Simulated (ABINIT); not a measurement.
# How the form of the self-energy moves the gap of NaMgF3 (Pm-3m), part 2 of 3

How much does the gap of NaMgF3 (Pm-3m) depend on the approximation to the self-energy?

ABINIT 10.8.3.22 (patched build); LDA and many-body steps on it, plane waves. Known limits of the many-body steps: not at the basis limit; coarse k mesh.

So far. Step 5 (G0W0, Hybertsen-Louie plasmon pole): Against G0W0 in ABINIT (2×2×2 mesh, 66 bands, screening to 122.5 eV, Godby-Needs plasmon pole), the gap moves by +0.734 eV. Step 6 (G0W0, von der Linden-Horsch plasmon pole): Against G0W0 in ABINIT (2×2×2 mesh, 66 bands, screening to 122.5 eV, Godby-Needs plasmon pole), the gap moves by +0.184 eV.

### Step 7. G0W0, Engel-Farid plasmon pole

Level of this step: G0W0 on LDA, plane waves, norm-conserving pseudopotentials (ABINIT).

run.abi

```
acell 3*1.0 Angstrom
rprim 
  3.950839000000 0.000000000000 0.000000000000
  0.000000000000 3.950839000000 0.000000000000
  0.000000000000 0.000000000000 3.950839000000
ntypat 3
znucl 11 12 9
natom 5
typat 1 2 3 3 3
xred 
  0.000000000000 0.000000000000 0.000000000000
  0.500000000000 0.500000000000 0.500000000000
  0.500000000000 0.500000000000 0.000000000000
  0.500000000000 0.000000000000 0.500000000000
  0.000000000000 0.500000000000 0.500000000000
pp_dirpath "pseudos"
pseudos "Na.upf, Mg.upf, F.upf"
ecut 38
ngkpt 2 2 2
nshiftk 1
shiftk 0 0 0
kptopt 1
chksymbreak 0
istwfk *1
occopt 1
irdwfk 1
optdriver 4
nband 66
gwcalctyp 0
ecutsigx 38
symsigma 1
nkptgw 2
kptgw 
  0.5000000000 0.5000000000 0.5000000000
  0.0000000000 0.0000000000 0.0000000000
bdgw 
  18 24
  18 22
ecuteps 4.5
irdscr 1
ppmodel 4
indata_prefix "in"
outdata_prefix "out"
tmpdata_prefix "tmp"
```

On the command line:

```console
abinit run.abi > log
```

Output:

```text
.Version 10.8.3.22 of ABINIT. v10.8.2 released Aug 2026.

 Symmetries : space group Pm -3 m (#221); Bravais cP (primitive cubic)
[... echo of the input left out ...]
== DATASET  1 ==================================================================
-   mpi_nproc: 1, omp_nthreads: -1 (-1 if OMP is not activated)

--- !DatasetInfo
iteration_state: {dtset: 1, }
dimensions: {natom: 5, nkpt: 4, mband: 66, nsppol: 1, nspinor: 1, nspden: 1, mpw: 4700, }
cutoff_energies: {ecut:  38.0, pawecutdg:  -1.0, }
[...]
Band     E0 <VxcDFT>   SigX SigC(E0)      Z dSigC/dE  Sig(E)    E-E0       E
[...]
21   4.530 -10.163  -5.208  -2.509   0.912  -0.096  -7.931   2.232   6.762
       22  11.776 -12.005  -5.502  -2.954   0.910  -0.099  -8.775   3.230  15.006

== END DATASET(S) ==============================================================
================================================================================

 -outvars: echo values of variables after computation  --------
           etotal      0.0000000000E+00
            nband          66
             nkpt           4
          spgroup         221
 [... the other variables as echoed above ...]

 Calculation completed.
```

The job ended after 5.5 s (1 MPI rank of Arm Neoverse V1, shared host; peak memory 0.25 GiB).

This step gave:

* G0W0 gap on the points computed: 10.09 eV
* starting gap on the mesh: 5.650 eV
* k of the valence top: 0.5, 0.5, 0.5
* k of the conduction bottom: 0, 0, 0
* least direct G0W0 gap on the computed points: 10.59 eV

Against G0W0 in ABINIT (2×2×2 mesh, 66 bands, screening to 122.5 eV, Godby-Needs plasmon pole), the gap moves by +0.003 eV.

### Step 8. One-shot SEX

This step: one-shot SEX on LDA, plane waves, norm-conserving pseudopotentials.

Edit run.abi of step 7 so:

```diff
@@ -28,3 +28,3 @@
 nband 66
-gwcalctyp 0
+gwcalctyp 6
 ecutsigx 38
@@ -40,3 +40,2 @@
 irdscr 1
-ppmodel 4
 indata_prefix "in"
```

On the command line:

```console
abinit run.abi > log
```

Output:

```text
.Version 10.8.3.22 of ABINIT. v10.8.2 released Aug 2026.

 Symmetries : space group Pm -3 m (#221); Bravais cP (primitive cubic)
[... echo of the input left out ...]
== DATASET  1 ==================================================================
-   mpi_nproc: 1, omp_nthreads: -1 (-1 if OMP is not activated)

--- !DatasetInfo
iteration_state: {dtset: 1, }
dimensions: {natom: 5, nkpt: 4, mband: 66, nsppol: 1, nspinor: 1, nspden: 1, mpw: 4700, }
cutoff_energies: {ecut:  38.0, pawecutdg:  -1.0, }
[...]
Band     E0 <VxcDFT>   SigX SigC(E0)      Z dSigC/dE  Sig(E)    E-E0       E
[...]
21   4.530 -10.163  -5.208   1.602   1.000   0.000  -3.606   6.557  11.087
       22  11.776 -12.005  -5.502   1.131   1.000   0.000  -4.371   7.633  19.409

== END DATASET(S) ==============================================================
================================================================================

 -outvars: echo values of variables after computation  --------
           etotal      0.0000000000E+00
            nband          66
             nkpt           4
          spgroup         221
 [... the other variables as echoed above ...]

 Calculation completed.
```

Wall time 4.1 s (1 MPI rank); peak memory 0.25 GiB.

This step gave:

| Item | Value |
| --- | --- |
| quasiparticle gap on the points computed | 7.487 eV |
| starting gap on the mesh | 5.650 eV |
| k of the valence top | 0.5, 0.5, 0.5 |
| k of the conduction bottom | 0, 0, 0 |
| least direct quasiparticle gap on the computed points | 8.122 eV |

Against G0W0 in ABINIT (2×2×2 mesh, 66 bands, screening to 122.5 eV, Godby-Needs plasmon pole), the gap moves by −2.597 eV.

### Step 9. One-shot COHSEX

This step: one-shot COHSEX on LDA, plane waves, norm-conserving pseudopotentials.

Edit run.abi of step 8 so:

```diff
@@ -28,3 +28,3 @@
 nband 66
-gwcalctyp 6
+gwcalctyp 7
 ecutsigx 38
```

On the command line:

```console
abinit run.abi > log
```

Output:

```text
.Version 10.8.3.22 of ABINIT. v10.8.2 released Aug 2026.

 Symmetries : space group Pm -3 m (#221); Bravais cP (primitive cubic)
[... echo of the input left out ...]
== DATASET  1 ==================================================================
-   mpi_nproc: 1, omp_nthreads: -1 (-1 if OMP is not activated)

--- !DatasetInfo
iteration_state: {dtset: 1, }
dimensions: {natom: 5, nkpt: 4, mband: 66, nsppol: 1, nspinor: 1, nspden: 1, mpw: 4700, }
cutoff_energies: {ecut:  38.0, pawecutdg:  -1.0, }
[...]
Band     E0 <VxcDFT>   SigX SigC(E0)      Z dSigC/dE  Sig(E)    E-E0       E
[...]
21   4.530 -10.163  -5.208  -3.112   1.000   0.000  -8.319   1.843   6.374
       22  11.776 -12.005  -5.502  -3.777   1.000   0.000  -9.280   2.725  14.501

== END DATASET(S) ==============================================================
================================================================================

 -outvars: echo values of variables after computation  --------
           etotal      0.0000000000E+00
            nband          66
             nkpt           4
          spgroup         221
 [... the other variables as echoed above ...]

 Calculation completed.
```

The job ended after 4.1 s (1 MPI rank; peak memory 0.25 GiB).

This step gave:

* quasiparticle gap on the points computed: 11.66 eV
* starting gap on the mesh: 5.650 eV
* k of the valence top: 0.5, 0.5, 0.5
* k of the conduction bottom: 0, 0, 0
* least direct quasiparticle gap on the computed points: 12.16 eV

Against G0W0 in ABINIT (2×2×2 mesh, 66 bands, screening to 122.5 eV, Godby-Needs plasmon pole), the gap moves by +1.575 eV.

### Step 10. One-shot Hartree-Fock

This step: one-shot Hartree-Fock on LDA, plane waves, norm-conserving pseudopotentials.

Edit run.abi of step 9 so:

```diff
@@ -27,4 +27,4 @@
 optdriver 4
-nband 66
-gwcalctyp 7
+nband 24
+gwcalctyp 5
 ecutsigx 38
@@ -38,4 +38,4 @@
   18 22
-ecuteps 4.5
-irdscr 1
+ixc_sigma 40
+fftgw 31
 indata_prefix "in"
```

On the command line:

```console
abinit run.abi > log
```

Output:

```text
.Version 10.8.3.22 of ABINIT. v10.8.2 released Aug 2026.

 Symmetries : space group Pm -3 m (#221); Bravais cP (primitive cubic)
[... echo of the input left out ...]
== DATASET  1 ==================================================================
-   mpi_nproc: 1, omp_nthreads: -1 (-1 if OMP is not activated)

--- !DatasetInfo
iteration_state: {dtset: 1, }
dimensions: {natom: 5, nkpt: 4, mband: 24, nsppol: 1, nspinor: 1, nspden: 1, mpw: 4700, }
cutoff_energies: {ecut:  38.0, pawecutdg:  -1.0, }
[...]
Band     E0 <VxcDFT>   SigX SigC(E0)      Z dSigC/dE  Sig(E)    E-E0       E
[...]
21   4.530 -10.163  -5.208   0.000   1.000   0.000  -5.208   4.955   9.485
       22  11.776 -12.005  -5.502   0.000   1.000   0.000  -5.502   6.503  18.279

== END DATASET(S) ==============================================================
================================================================================

 -outvars: echo values of variables after computation  --------
           etotal      0.0000000000E+00
            nband          24
             nkpt           4
          spgroup         221
 [... the other variables as echoed above ...]

 Calculation completed.
```

Run time: 3.8 s. Hardware: 1 MPI rank; peak memory 0.23 GiB.

This step gave:

| Quantity | Value |
| --- | --- |
| quasiparticle gap on the points computed | 18.15 eV |
| starting gap on the mesh | 5.650 eV |
| k of the valence top | 0.5, 0.5, 0.5 |
| k of the conduction bottom | 0, 0, 0 |
| least direct quasiparticle gap on the computed points | 18.58 eV |

Against G0W0 in ABINIT (2×2×2 mesh, 66 bands, screening to 122.5 eV, Godby-Needs plasmon pole), the gap moves by +8.070 eV.

### Step 11. Screening, 2×2×2 mesh, 66 bands, screening to 122.5 eV

This step: RPA screening on LDA, plane waves, norm-conserving pseudopotentials.

Edit run.abi of step 10 so:

```diff
@@ -26,16 +26,14 @@
 irdwfk 1
-optdriver 4
-nband 24
-gwcalctyp 5
-ecutsigx 38
-symsigma 1
-nkptgw 2
-kptgw 
-  0.5000000000 0.5000000000 0.5000000000
-  0.0000000000 0.0000000000 0.0000000000
-bdgw 
-  18 24
-  18 22
-ixc_sigma 40
-fftgw 31
+optdriver 3
+nband 66
+ecuteps 4.5
+inclvkb 2
+awtr 1
+symchi 1
+gwcalctyp 2
+nfreqre 16
+freqremax 40 eV
+nfreqim 8
+spmeth 1
+nomegasf 120
 indata_prefix "in"
```

On the command line:

```console
abinit run.abi > log
```

Output:

```text
.Version 10.8.3.22 of ABINIT. v10.8.2 released Aug 2026.

 Symmetries : space group Pm -3 m (#221); Bravais cP (primitive cubic)
[... echo of the input left out ...]
== DATASET  1 ==================================================================
-   mpi_nproc: 1, omp_nthreads: -1 (-1 if OMP is not activated)

--- !DatasetInfo
iteration_state: {dtset: 1, }
dimensions: {natom: 5, nkpt: 4, mband: 66, nsppol: 1, nspinor: 1, nspden: 1, mpw: 4700, }
cutoff_energies: {ecut:  38.0, pawecutdg:  -1.0, }
electrons: {nelect:   4.00000000E+01, charge:   0.00000000E+00, occopt:   1.00000000E+00, tsmear:   1.00000000E-02, }

 SCREENING: Calculation of the susceptibility and dielectric matrices

 Based on a program developped by R.W. Godby, V. Olevano, G. Onida, and L. Reining.
 Incorporated in ABINIT by V. Olevano, G.-M. Rignanese, and M. Torrent.
.Using double precision arithmetic ; gwpc =  8

[... cell and pseudopotentials left out ...]
--------------------------------------------------------------------------------

 ==== K-mesh for the wavefunctions ====
 Number of points in the irreducible wedge :     4
[... list of points left out ...]
 Together with 48 symmetry operations and time-reversal symmetry
 yields     8 points in the full Brillouin Zone.

 ==== Q-mesh for the screening function ====
 Number of points in the irreducible wedge :     4
[... list of points left out ...]
 Together with 48 symmetry operations and time-reversal symmetry
 yields     8 points in the full Brillouin Zone.

 setmesh: FFT mesh size selected  =    27x   27x   27
          total number of points  =        19683

 vcoul_init : cutoff-mode = AUXILIARY_FUNCTION
 q-points for optical limit:   1
     1)      0.000010    0.000020    0.000030

- screening: taking advantage of time-reversal symmetry
- Maximum band index for partially occupied states nbvw = 20
- Remaining bands to be divided among processors   nbcw = 46
- Number of bands treated by each node ~46

 Number of electrons calculated from density =   40.0000; Expected =   40.0000
 average of density, n =  0.096116
 r_s =    1.3543
 omega_plasma =   29.9057 [eV]

 calculating chi0 at frequencies [eV] :
  1    0.000000E+00    0.000000E+00
  2    2.666667E+00    0.000000E+00
  3    5.333333E+00    0.000000E+00
[...]
23    0.000000E+00    7.616449E+01
 24    0.000000E+00    1.072404E+02

--------------------------------------------------------------------------------
  q-point number  1        q = ( 0.000000, 0.000000, 0.000000) [r.l.u.]
--------------------------------------------------------------------------------
[... chi0 elements left out ...]
  [... further frequencies ...]

 No. of calculated frequencies >  15, stop printing
 For q-point:  0.000010 0.000020 0.000030
  dielectric constant =   1.9515
  dielectric constant without local fields =   2.0402

  Average fulfillment of the sum rule on Im[epsilon] for q-point    1 :     29.84  [%]
[... wings left out ...]
  q-point number  2        q = ( 0.500000, 0.000000, 0.000000) [r.l.u.]
--------------------------------------------------------------------------------
[... chi0 elements left out ...]
  [... further frequencies ...]

 No. of calculated frequencies >  15, stop printing
  Average fulfillment of the sum rule on Im[epsilon] for q-point    2 :     36.97  [%]

 [... 2 further q-points ...]
```

It took 18 s on 1 MPI rank; peak memory 0.26 GiB.

Numbers from this step:

```yaml
eps_infinity_with_local_fields_on_this_mesh_along_the_program_s_q_direction: 1.952
the_same_without_local_fields: 2.040
plasma_frequency: 29.91 eV
plane_waves_in_the_screening_matrix: 179
```

### Step 12. G0W0, contour deformation

This step: G0W0 on LDA, plane waves, norm-conserving pseudopotentials.

Edit run.abi of step 11 so:

```diff
@@ -26,14 +26,16 @@
 irdwfk 1
-optdriver 3
+optdriver 4
 nband 66
+gwcalctyp 2
+ecutsigx 38
+symsigma 1
+nkptgw 2
+kptgw 
+  0.5000000000 0.5000000000 0.5000000000
+  0.0000000000 0.0000000000 0.0000000000
+bdgw 
+  18 24
+  18 22
 ecuteps 4.5
-inclvkb 2
-awtr 1
-symchi 1
-gwcalctyp 2
-nfreqre 16
-freqremax 40 eV
-nfreqim 8
-spmeth 1
-nomegasf 120
+irdscr 1
 indata_prefix "in"
```

On the command line:

```console
abinit run.abi > log
```

Output:

```text
.Version 10.8.3.22 of ABINIT. v10.8.2 released Aug 2026.

 Symmetries : space group Pm -3 m (#221); Bravais cP (primitive cubic)
[... echo of the input left out ...]
== DATASET  1 ==================================================================
-   mpi_nproc: 1, omp_nthreads: -1 (-1 if OMP is not activated)

--- !DatasetInfo
iteration_state: {dtset: 1, }
dimensions: {natom: 5, nkpt: 4, mband: 66, nsppol: 1, nspinor: 1, nspden: 1, mpw: 4700, }
cutoff_energies: {ecut:  38.0, pawecutdg:  -1.0, }
[...]
Band     E0 <VxcDFT>   SigX SigC(E0)      Z dSigC/dE  Sig(E)    E-E0       E
[...]
22  11.776 -12.005  -5.502  -2.884   0.888  -0.126  -8.792   3.213  14.989
       22   0.000   0.000   0.000  -0.000   0.000   0.000  -0.000  -0.000  -0.000

== END DATASET(S) ==============================================================
================================================================================

 -outvars: echo values of variables after computation  --------
           etotal      0.0000000000E+00
            nband          66
             nkpt           4
          spgroup         221
 [... the other variables as echoed above ...]

 Calculation completed.
```

Wall time 6.8 s (1 MPI rank); peak memory 0.29 GiB.

Numbers from this step:

```
G0W0 gap on the points computed              : 10.07 eV
starting gap on the mesh                     : 5.650 eV
k of the valence top                         : 0.5, 0.5, 0.5
k of the conduction bottom                   : 0, 0, 0
least direct G0W0 gap on the computed points : 10.56 eV
```

Against G0W0 in ABINIT (2×2×2 mesh, 66 bands, screening to 122.5 eV, Godby-Needs plasmon pole), the gap moves by −0.015 eV.

(Continued in part 3 of 3.)

[Paths, hosts, dates, memory and timing lines, banners, echoed tables and standing remarks are left out of the program output.]

[Logs are printed without paths, hosts, clocks, repeated set-up lines and the standing remarks that a program may print on its own settings, such as how far it seeks lower states.]

[Runs of the session that timed out or met a known fault of the program may be left out.]

[Hosts, paths, dates, database ids (printed as entryN), source tags and the programs' standing remarks are cut or masked in the printed files.]

[G0W0 gaps are taken among the corrected bands and points alone; a level outside them can change the order at an edge.]

[Where the unnamed code stands beside ABINIT at settings called matched, ABINIT's density can come from a denser mesh and the files from another edition; pairs whose starting gaps differed by over 0.03 eV were left out, so agreement reads better than it is.]
